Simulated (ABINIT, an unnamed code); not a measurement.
**LiBr (P6_3mc): changed settings of a GW run in ABINIT**

A base run on LiBr (P6_3mc), then changed inputs.

Program: ABINIT 10.8.3. Level of theory: LDA and many-body steps on it, plane waves. Results are calculated unless marked as measured.

### Step 1. Starting point

Symmetry: P6_3mc, No. 186, hexagonal system. Conventional cell: a = 4.140 Å, b = 4.140 Å, c = 6.693 Å, α = 90.00°, β = 90.00°, γ = 120.00°. Nearest to Li lie 4 Br at 2.52 to 2.54 Å. Br has 4 Li at 2.52 to 2.54 Å nearest. Farther neighbours and most contacts between anions are not listed.

Structure file:

```cif
data_structure
_symmetry_space_group_name_H-M 'P6_3mc'
_symmetry_Int_Tables_number 186
_cell_length_a 4.1399
_cell_length_b 4.1399
_cell_length_c 6.6933
_cell_angle_alpha 90.000
_cell_angle_beta 90.000
_cell_angle_gamma 120.000
_cell_volume 99.34
loop_
_atom_site_label
_atom_site_type_symbol
_atom_site_symmetry_multiplicity
_atom_site_Wyckoff_symbol
_atom_site_fract_x
_atom_site_fract_y
_atom_site_fract_z
_atom_site_occupancy
Li1 Li 2 b 0.66667 0.33333 0.87688 1
Br1 Br 2 b 0.66667 0.33333 0.49812 1
```

The cell and positions are those that the Materials Project relaxed with its own functionals (PBE, PBE+U or r2SCAN), kept fixed. This is not the form that LiBr usually takes at ambient conditions.

### Step 2. Screening, 3×3×2 mesh, 75 bands, screening to 114.3 eV

This step: ABINIT 10.8.3; RPA screening on LDA, plane waves, norm-conserving pseudopotentials.

The RPA dielectric matrix is built and inverted for each q.

The input, run.abi:

```
acell 3*1.0 Angstrom
rprim 
  4.139870978409 -0.000000000002 0.000000000000
  -2.069935489203 3.585233435693 0.000000000000
  0.000000000000 0.000000000000 6.693291490000
ntypat 2
znucl 3 35
natom 4
typat 1 1 2 2
xred 
  0.666666666667 0.333333333333 0.876875240000
  0.333333333333 0.666666666667 0.376875240000
  0.666666666667 0.333333333333 0.498122760000
  0.333333333333 0.666666666667 0.998122760000
pp_dirpath "pseudos"
pseudos "Li.upf, Br.upf"
ecut 33
ngkpt 3 3 2
nshiftk 1
shiftk 0 0 0
kptopt 1
chksymbreak 0
istwfk *1
occopt 1
irdwfk 1
optdriver 3
nband 75
ecuteps 4.2
inclvkb 2
awtr 1
symchi 1
indata_prefix "in"
outdata_prefix "out"
tmpdata_prefix "tmp"
```

Command:

```sh
> OMP_NUM_THREADS=1 mpirun -n 4 abinit run.abi > log
```

What it wrote:

```text
.Version 10.8.3 of ABINIT. v10.8.2 released Aug 2026.

 Symmetries : space group P6_3 m c (#186); Bravais hP (primitive hexag.)
[... echo of the input left out ...]
== DATASET  1 ==================================================================
-   mpi_nproc: 4, omp_nthreads: 1 (-1 if OMP is not activated)

--- !DatasetInfo
iteration_state: {dtset: 1, }
dimensions: {natom: 4, nkpt: 6, mband: 75, nsppol: 1, nspinor: 1, nspden: 1, mpw: 6102, }
cutoff_energies: {ecut:  33.0, pawecutdg:  -1.0, }
electrons: {nelect:   2.00000000E+01, charge:   0.00000000E+00, occopt:   1.00000000E+00, tsmear:   1.00000000E-02, }

 SCREENING: Calculation of the susceptibility and dielectric matrices

 Based on a program developped by R.W. Godby, V. Olevano, G. Onida, and L. Reining.
 Incorporated in ABINIT by V. Olevano, G.-M. Rignanese, and M. Torrent.
.Using double precision arithmetic ; gwpc =  8

[... cell and pseudopotentials left out ...]
--------------------------------------------------------------------------------

 ==== K-mesh for the wavefunctions ====
 Number of points in the irreducible wedge :     6
[... list of points left out ...]
 Together with 12 symmetry operations and time-reversal symmetry
 yields    18 points in the full Brillouin Zone.

 ==== Q-mesh for the screening function ====
 Number of points in the irreducible wedge :     6
[... list of points left out ...]
 Together with 12 symmetry operations and time-reversal symmetry
 yields    18 points in the full Brillouin Zone.

 setmesh: FFT mesh size selected  =    25x   25x   48
          total number of points  =        30000

 vcoul_init : cutoff-mode = AUXILIARY_FUNCTION
 q-points for optical limit:   1
     1)      0.000010    0.000020    0.000030

- screening: taking advantage of time-reversal symmetry
- Maximum band index for partially occupied states nbvw = 10
- Remaining bands to be divided among processors   nbcw = 65
- Number of bands treated by each node ~16

 Number of electrons calculated from density =   20.0000; Expected =   20.0000
 average of density, n =  0.029832
 r_s =    2.0002
 omega_plasma =   16.6610 [eV]

 calculating chi0 at frequencies [eV] :
  1    0.000000E+00    0.000000E+00
  2    0.000000E+00    1.666097E+01

--------------------------------------------------------------------------------
  q-point number  1        q = ( 0.000000, 0.000000, 0.000000) [r.l.u.]
--------------------------------------------------------------------------------
[... chi0 elements left out ...]
 For q-point:  0.000010 0.000020 0.000030
  dielectric constant =   2.8127
  dielectric constant without local fields =   3.3647

  Average fulfillment of the sum rule on Im[epsilon] for q-point    1 :     69.30  [%]
[... wings left out ...]
  q-point number  2        q = ( 0.333333, 0.000000, 0.000000) [r.l.u.]
--------------------------------------------------------------------------------
[... chi0 elements left out ...]
  Average fulfillment of the sum rule on Im[epsilon] for q-point    2 :     75.46  [%]

 [... 4 further q-points ...]
```

Wall time 10 s (4 MPI ranks of Arm Neoverse V1, shared host); peak memory 0.71 GiB; 42 s of CPU time.

This step gave:

- ε∞ with local fields, on this mesh, along the program's q direction: 2.813
- the same without local fields: 3.365
- plasma frequency: 16.66 eV
- plane waves in the screening matrix: 287

Local fields lower ε∞ by 16 %. On a Γ-centred mesh this coarse the value itself is usually too large, while a short band sum pulls it down.

### Step 3. Base

The self-energy is evaluated for the states that the input lists, and the levels follow from it, in one-shot runs by the linearised quasiparticle equation.

This step: G0W0 on LDA, plane waves, norm-conserving pseudopotentials.

Changes to run.abi since step 2:

```diff
@@ -25,8 +25,15 @@
 irdwfk 1
-optdriver 3
+optdriver 4
 nband 75
+gwcalctyp 0
+ecutsigx 33
+symsigma 1
+nkptgw 1
+kptgw 
+  0.0000000000 0.0000000000 0.0000000000
+bdgw 
+  8 12
 ecuteps 4.2
-inclvkb 2
-awtr 1
-symchi 1
+irdscr 1
+ppmodel 1
 indata_prefix "in"
```

What it wrote:

```text
.Version 10.8.3 of ABINIT. v10.8.2 released Aug 2026.

 Symmetries : space group P6_3 m c (#186); Bravais hP (primitive hexag.)
[... echo of the input left out ...]
== DATASET  1 ==================================================================
-   mpi_nproc: 4, omp_nthreads: 1 (-1 if OMP is not activated)

--- !DatasetInfo
iteration_state: {dtset: 1, }
dimensions: {natom: 4, nkpt: 6, mband: 75, nsppol: 1, nspinor: 1, nspden: 1, mpw: 6102, }
cutoff_energies: {ecut:  33.0, pawecutdg:  -1.0, }
electrons: {nelect:   2.00000000E+01, charge:   0.00000000E+00, occopt:   1.00000000E+00, tsmear:   1.00000000E-02, }

 SIGMA: Calculation of the GW corrections

 Based on a program developped by R.W. Godby, V. Olevano, G. Onida, and L. Reining.
 Incorporated in ABINIT by V. Olevano, G.-M. Rignanese, and M. Torrent.
.Using double precision arithmetic ; gwpc =  8

[... cell and pseudopotentials left out ...]
--------------------------------------------------------------------------------

 ==== K-mesh for the wavefunctions ====
 Number of points in the irreducible wedge :     6
[... list of points left out ...]
 Together with 12 symmetry operations and time-reversal symmetry
 yields    18 points in the full Brillouin Zone.

 ==== Q-mesh for screening function ====
 Number of points in the irreducible wedge :     6
[... list of points left out ...]
 Together with 12 symmetry operations and time-reversal symmetry
 yields    18 points in the full Brillouin Zone.

 vcoul_init : cutoff-mode = AUXILIARY_FUNCTION
 q-points for optical limit:   1
     1)      0.000010    0.000020    0.000030
 setmesh: FFT mesh size selected  =    36x   36x   72
          total number of points  =        93312

 Number of electrons calculated from density =   20.0000; Expected =   20.0000
 average of density, n =  0.029832
 r_s =    2.0002
 omega_plasma =   16.6610 [eV]

 === KS Band Gaps ===
  >>>> For spin  1
   Minimum direct gap =   4.6339 [eV], located at k-point      :   0.0000  0.0000  0.0000
   Fundamental gap    =   4.6339 [eV], Top of valence bands at :   0.0000  0.0000  0.0000
                                       Bottom of conduction at :   0.0000  0.0000  0.0000
 SIGMA fundamental parameters:
 PLASMON POLE MODEL  1
 number of plane-waves for SigmaX                 6039
 number of plane-waves for SigmaC and W            287
 number of plane-waves for wavefunctions          6039
 number of bands                                    75
 number of independent spin polarizations            1
 number of spinorial components                      1
 number of k-points in IBZ                           6
 number of q-points in IBZ                           6
 number of symmetry operations                      12
 number of k-points in BZ                           18
 number of q-points in BZ                           18
 number of frequencies for dSigma/dE                 9
 frequency step for dSigma/dE [eV]                0.25
 number of omega for Sigma on real axis              0
 max omega for Sigma on real axis  [eV]           0.00
 zcut for avoiding poles [eV]                     0.10

 EPSILON^-1 parameters (SCR file):
 dimension of the eps^-1 matrix on file            287
 dimension of the eps^-1 matrix used               287
 number of plane-waves for wavefunctions          6039
 number of bands                                    75
 number of q-points in IBZ                           6
 number of frequencies                               2
 number of real frequencies                          1
 number of imag frequencies                          1

 matrix elements of self-energy operator (all in [eV])

 Perturbative Calculation

--- !SelfEnergy_ee
iteration_state: {dtset: 1, }
kpoint     : [   0.000,    0.000,    0.000, ]
spin       : 1
KS_gap     :    4.634
QP_gap     :    7.051
Delta_QP_KS:    2.417
data: !SigmaeeData |
     Band     E0 <VxcDFT>   SigX SigC(E0)      Z dSigC/dE  Sig(E)    E-E0       E
        8  -1.089 -12.919 -16.584   2.154   0.814  -0.228 -14.149  -1.230  -2.319
        9  -1.089 -12.919 -16.584   2.154   0.814  -0.228 -14.149  -1.230  -2.319
       10  -1.047 -12.934 -16.521   2.105   0.815  -0.228 -14.141  -1.207  -2.254
       11   3.587  -7.533  -3.325  -2.790   0.853  -0.173  -6.323   1.210   4.796
       12   5.619  -8.015  -3.455  -2.894   0.848  -0.179  -6.603   1.412   7.031

== END DATASET(S) ==============================================================
================================================================================

 -outvars: echo values of variables after computation  --------
           etotal      0.0000000000E+00
            nband          75
             nkpt           6
          spgroup         186
 [... the other variables as echoed above ...]

 Calculation completed.
```

Elapsed: 4.8 s, on 4 MPI ranks; peak memory 0.63 GiB; 19 s of CPU time.

This step gave:

| Quantity | Value |
| --- | --- |
| G0W0 gap on the points computed | 7.050 eV |
| starting gap on the mesh | 4.634 eV |
| k of the valence top | 0, 0, 0 |
| k of the conduction bottom | 0, 0, 0 |
| Z at the valence top | 0.815 |
| Z at the conduction bottom | 0.853 |
| least direct G0W0 gap on the computed points | 7.050 eV |

The gap on the mesh goes from 4.63 eV to 7.05 eV, a correction of +2.42 eV.

### Step 4. Fewer bands in the self-energy

Changes to run.abi since step 3:

```diff
@@ -26,3 +26,3 @@
 optdriver 4
-nband 75
+nband 20
 gwcalctyp 0
```

What it wrote:

```text
.Version 10.8.3 of ABINIT. v10.8.2 released Aug 2026.

 Symmetries : space group P6_3 m c (#186); Bravais hP (primitive hexag.)
[... echo of the input left out ...]
== DATASET  1 ==================================================================
-   mpi_nproc: 4, omp_nthreads: 1 (-1 if OMP is not activated)

--- !DatasetInfo
iteration_state: {dtset: 1, }
dimensions: {natom: 4, nkpt: 6, mband: 20, nsppol: 1, nspinor: 1, nspden: 1, mpw: 6102, }
cutoff_energies: {ecut:  33.0, pawecutdg:  -1.0, }
electrons: {nelect:   2.00000000E+01, charge:   0.00000000E+00, occopt:   1.00000000E+00, tsmear:   1.00000000E-02, }

 SIGMA: Calculation of the GW corrections

 Based on a program developped by R.W. Godby, V. Olevano, G. Onida, and L. Reining.
 Incorporated in ABINIT by V. Olevano, G.-M. Rignanese, and M. Torrent.
.Using double precision arithmetic ; gwpc =  8

[... cell and pseudopotentials left out ...]
--------------------------------------------------------------------------------

 ==== K-mesh for the wavefunctions ====
 Number of points in the irreducible wedge :     6
[... list of points left out ...]
 Together with 12 symmetry operations and time-reversal symmetry
 yields    18 points in the full Brillouin Zone.

 ==== Q-mesh for screening function ====
 Number of points in the irreducible wedge :     6
[... list of points left out ...]
 Together with 12 symmetry operations and time-reversal symmetry
 yields    18 points in the full Brillouin Zone.

 vcoul_init : cutoff-mode = AUXILIARY_FUNCTION
 q-points for optical limit:   1
     1)      0.000010    0.000020    0.000030
 setmesh: FFT mesh size selected  =    36x   36x   72
          total number of points  =        93312

 Number of electrons calculated from density =   20.0000; Expected =   20.0000
[...]
number of q-points in IBZ                           6
 number of symmetry operations                      12
 number of k-points in BZ                           18
 number of q-points in BZ                           18
 number of frequencies for dSigma/dE                 9
 frequency step for dSigma/dE [eV]                0.25
 number of omega for Sigma on real axis              0
 max omega for Sigma on real axis  [eV]           0.00
 zcut for avoiding poles [eV]                     0.10

 EPSILON^-1 parameters (SCR file):
 dimension of the eps^-1 matrix on file            287
 dimension of the eps^-1 matrix used               287
 number of plane-waves for wavefunctions          6039
 number of bands                                    75
 number of q-points in IBZ                           6
 number of frequencies                               2
 number of real frequencies                          1
 number of imag frequencies                          1

 matrix elements of self-energy operator (all in [eV])

 Perturbative Calculation

--- !SelfEnergy_ee
iteration_state: {dtset: 1, }
kpoint     : [   0.000,    0.000,    0.000, ]
spin       : 1
KS_gap     :    4.634
QP_gap     :    6.705
Delta_QP_KS:    2.071
data: !SigmaeeData |
     Band     E0 <VxcDFT>   SigX SigC(E0)      Z dSigC/dE  Sig(E)    E-E0       E
        8  -1.089 -12.919 -16.584   3.195   0.830  -0.206 -13.309  -0.389  -1.478
        9  -1.089 -12.919 -16.584   3.195   0.830  -0.206 -13.309  -0.389  -1.478
       10  -1.047 -12.934 -16.521   3.174   0.831  -0.204 -13.277  -0.343  -1.390
       11   3.587  -7.533  -3.325  -2.209   0.865  -0.157  -5.804   1.729   5.315
       12   5.619  -8.015  -3.455  -2.104   0.865  -0.156  -5.891   2.124   7.743

== END DATASET(S) ==============================================================
================================================================================

 -outvars: echo values of variables after computation  --------
           etotal      0.0000000000E+00
            nband          20
             nkpt           6
          spgroup         186
 [... the other variables as echoed above ...]

 Calculation completed.
```

Run time: 3 s. Hardware: 4 MPI ranks; peak memory 0.32 GiB; 12 s of CPU time.

Numbers from this step:

```yaml
g0w0_gap_on_the_points_computed: 6.705 eV
starting_gap_on_the_mesh: 4.634 eV
k_of_the_valence_top: 0, 0, 0
k_of_the_conduction_bottom: 0, 0, 0
z_at_the_valence_top: 0.831
z_at_the_conduction_bottom: 0.865
least_direct_g0w0_gap_on_the_computed_points: 6.705 eV
```

### Step 5. A keyword of another program

Changes to run.abi since step 4:

```diff
@@ -26,3 +26,3 @@
 optdriver 4
-nband 20
+nband 75
 gwcalctyp 0
@@ -38,2 +38,3 @@
 ppmodel 1
+ecut_chi 100
 indata_prefix "in"
```

What it wrote:

```text
.Version 10.8.3 of ABINIT. v10.8.2 released Aug 2026.

 Symmetries : space group P6_3 m c (#186); Bravais hP (primitive hexag.)
================================================================================
 Values of the parameters that define the memory need of the present run
     intxc =       0    ionmov =       0      iscf =       7    lmnmax =       6
     lnmax =       6     mgfft =      72  mpssoang =       3    mqgrid =    3271
     natom =       4  nloc_mem =       1    nspden =       1   nspinor =       1
    nsppol =       1      nsym =      12    n1xccc =    2501    ntypat =       2
    occopt =       1   xclevel =       1
-    mband =          75        mffmem =           1         mkmem =           2
       mpw =        6102          nfft =      145800          nkpt =           6
================================================================================
  Rough estimation (10% accuracy) of disk space for files :
================================================================================

--------------------------------------------------------------------------------
------------- Echo of variables that govern the present computation ------------
--------------------------------------------------------------------------------
 -outvars: echo values of preprocessed input variables --------
            acell      1.8897261259E+00  1.8897261259E+00  1.8897261259E+00 Bohr

             bdgw           8      12
      chksymbreak           0
             ecut      3.30000000E+01 Hartree
          ecuteps      4.20000000E+00 Hartree
         ecutsigx      3.30000000E+01 Hartree
          ecutwfn      3.30000000E+01 Hartree
-          fftalg         312
           irdscr           1
           irdwfk           1

              ixc       -1012
[...]
npweps         287
          npwsigx        6039
           npwwfn        6039
             nsym          12
           ntypat           2
              occ      2.000000  2.000000  2.000000  2.000000  2.000000  2.000000
                       2.000000  2.000000  2.000000  2.000000  0.000000  0.000000
                       0.000000  0.000000  0.000000  0.000000  0.000000  0.000000
                       0.000000  0.000000  0.000000  0.000000  0.000000  0.000000
[...]
0.000000  0.000000  0.000000  0.000000  0.000000  0.000000
                       0.000000  0.000000  0.000000  0.000000  0.000000  0.000000
[...]
optdriver           4
            rprim      4.1398709784E+00 -2.0000000000E-12  0.0000000000E+00
[...]
spgroup         186

             xred      6.6666666667E-01  3.3333333333E-01  8.7687524000E-01
[...]
6.6666666667E-01  3.3333333333E-01  4.9812276000E-01
                       3.3333333333E-01  6.6666666667E-01  9.9812276000E-01
            znucl        3.00000   35.00000

================================================================================

 chkinp: Checking input parameters for consistency.

--- !ERROR
message: |
    Found token: `ECUT_CHI` in the input file.
    This name is not one of the registered input variable names (see
    Action: check your input file. Perhaps you mistyped the input variable,
    or specified "img", although this was not permitted for this input variable.

--- !ERROR
message: |
    Found token: `ECUT_CHI` in the input file.
    This name is not one of the registered input variable names (see
    Action: check your input file. Perhaps you mistyped the input variable,
    or specified "img", although this was not permitted for this input variable.

--- from the log ---
Found token: `ECUT_CHI` in the input file.
    This name is not one of the registered input variable names (see
    Action: check your input file. Perhaps you mistyped the input variable,
    or specified "img", although this was not permitted for this input variable.
```

The job ended after 0.67 s (4 MPI ranks; peak memory 0.05 GiB).

The run stopped with an error after 0.67 s.

The program's words: Found token: `ECUT_CHI` in the input file. This name is not one of the registered input variable names (see Action: check your input file. Perhaps you mistyped the input variable, or specified "img", although this was not permitted for this input variable.

The fault put into this input: a keyword of another program.

### Step 6. The runs together

Times are wall times on 4 MPI ranks of Arm Neoverse V1, shared host, good to a factor of about two. A run's time includes the screening step that it read.

```csv
run,mesh,bands,screening cutoff (eV),DFT gap (eV),gap on the mesh (eV),direct (eV),ε∞ used,time
base,3×3×2,75,114.3,4.634,7.050,7.050,2.81,15 s
fewer bands in the self-energy,3×3×2,20,114.3,4.634,6.705,6.705,2.81,14 s
```

### Step 7. Summary of results

- base: 7.050 eV
- fewer bands in the self-energy: 6.705 eV
- known limits: not at the basis limit; no spin-orbit coupling; coarse k mesh

In words: Fewer bands in the self-energy: −0.345 eV against base (keys changed: nband). Bands and cutoff are finite, so the gap is not at the basis limit. The miss can reach some tenths of an eV and take either sign; the mesh is an error of its own. In the G0W0 runs levels were corrected at 1 k point alone, so a gap called «on the mesh» is the least over those, and an edge elsewhere would be missed. The 3×3×2 mesh is coarse for this cell, which bears on the long-range parts of exchange and screening. The many-body steps are scalar-relativistic: spin-orbit coupling is not in them.

[Paths, hosts, dates, memory and timing lines, banners, echoed tables and standing remarks are left out of the program output.]

[Logs are printed without paths, hosts, clocks, repeated set-up lines and the standing remarks that a program may print on its own settings, such as how far it seeks lower states.]

[Runs of the session that timed out or met a known fault of the program may be left out.]

[Hosts, paths, dates, database ids (printed as entryN), source tags and the programs' standing remarks are cut or masked in the printed files.]

[G0W0 gaps are taken among the corrected bands and points alone; a level outside them can change the order at an edge.]

[Where the unnamed code stands beside ABINIT at settings called matched, ABINIT's density can come from a denser mesh and the files from another edition; pairs whose starting gaps differed by over 0.03 eV were left out, so agreement reads better than it is.]
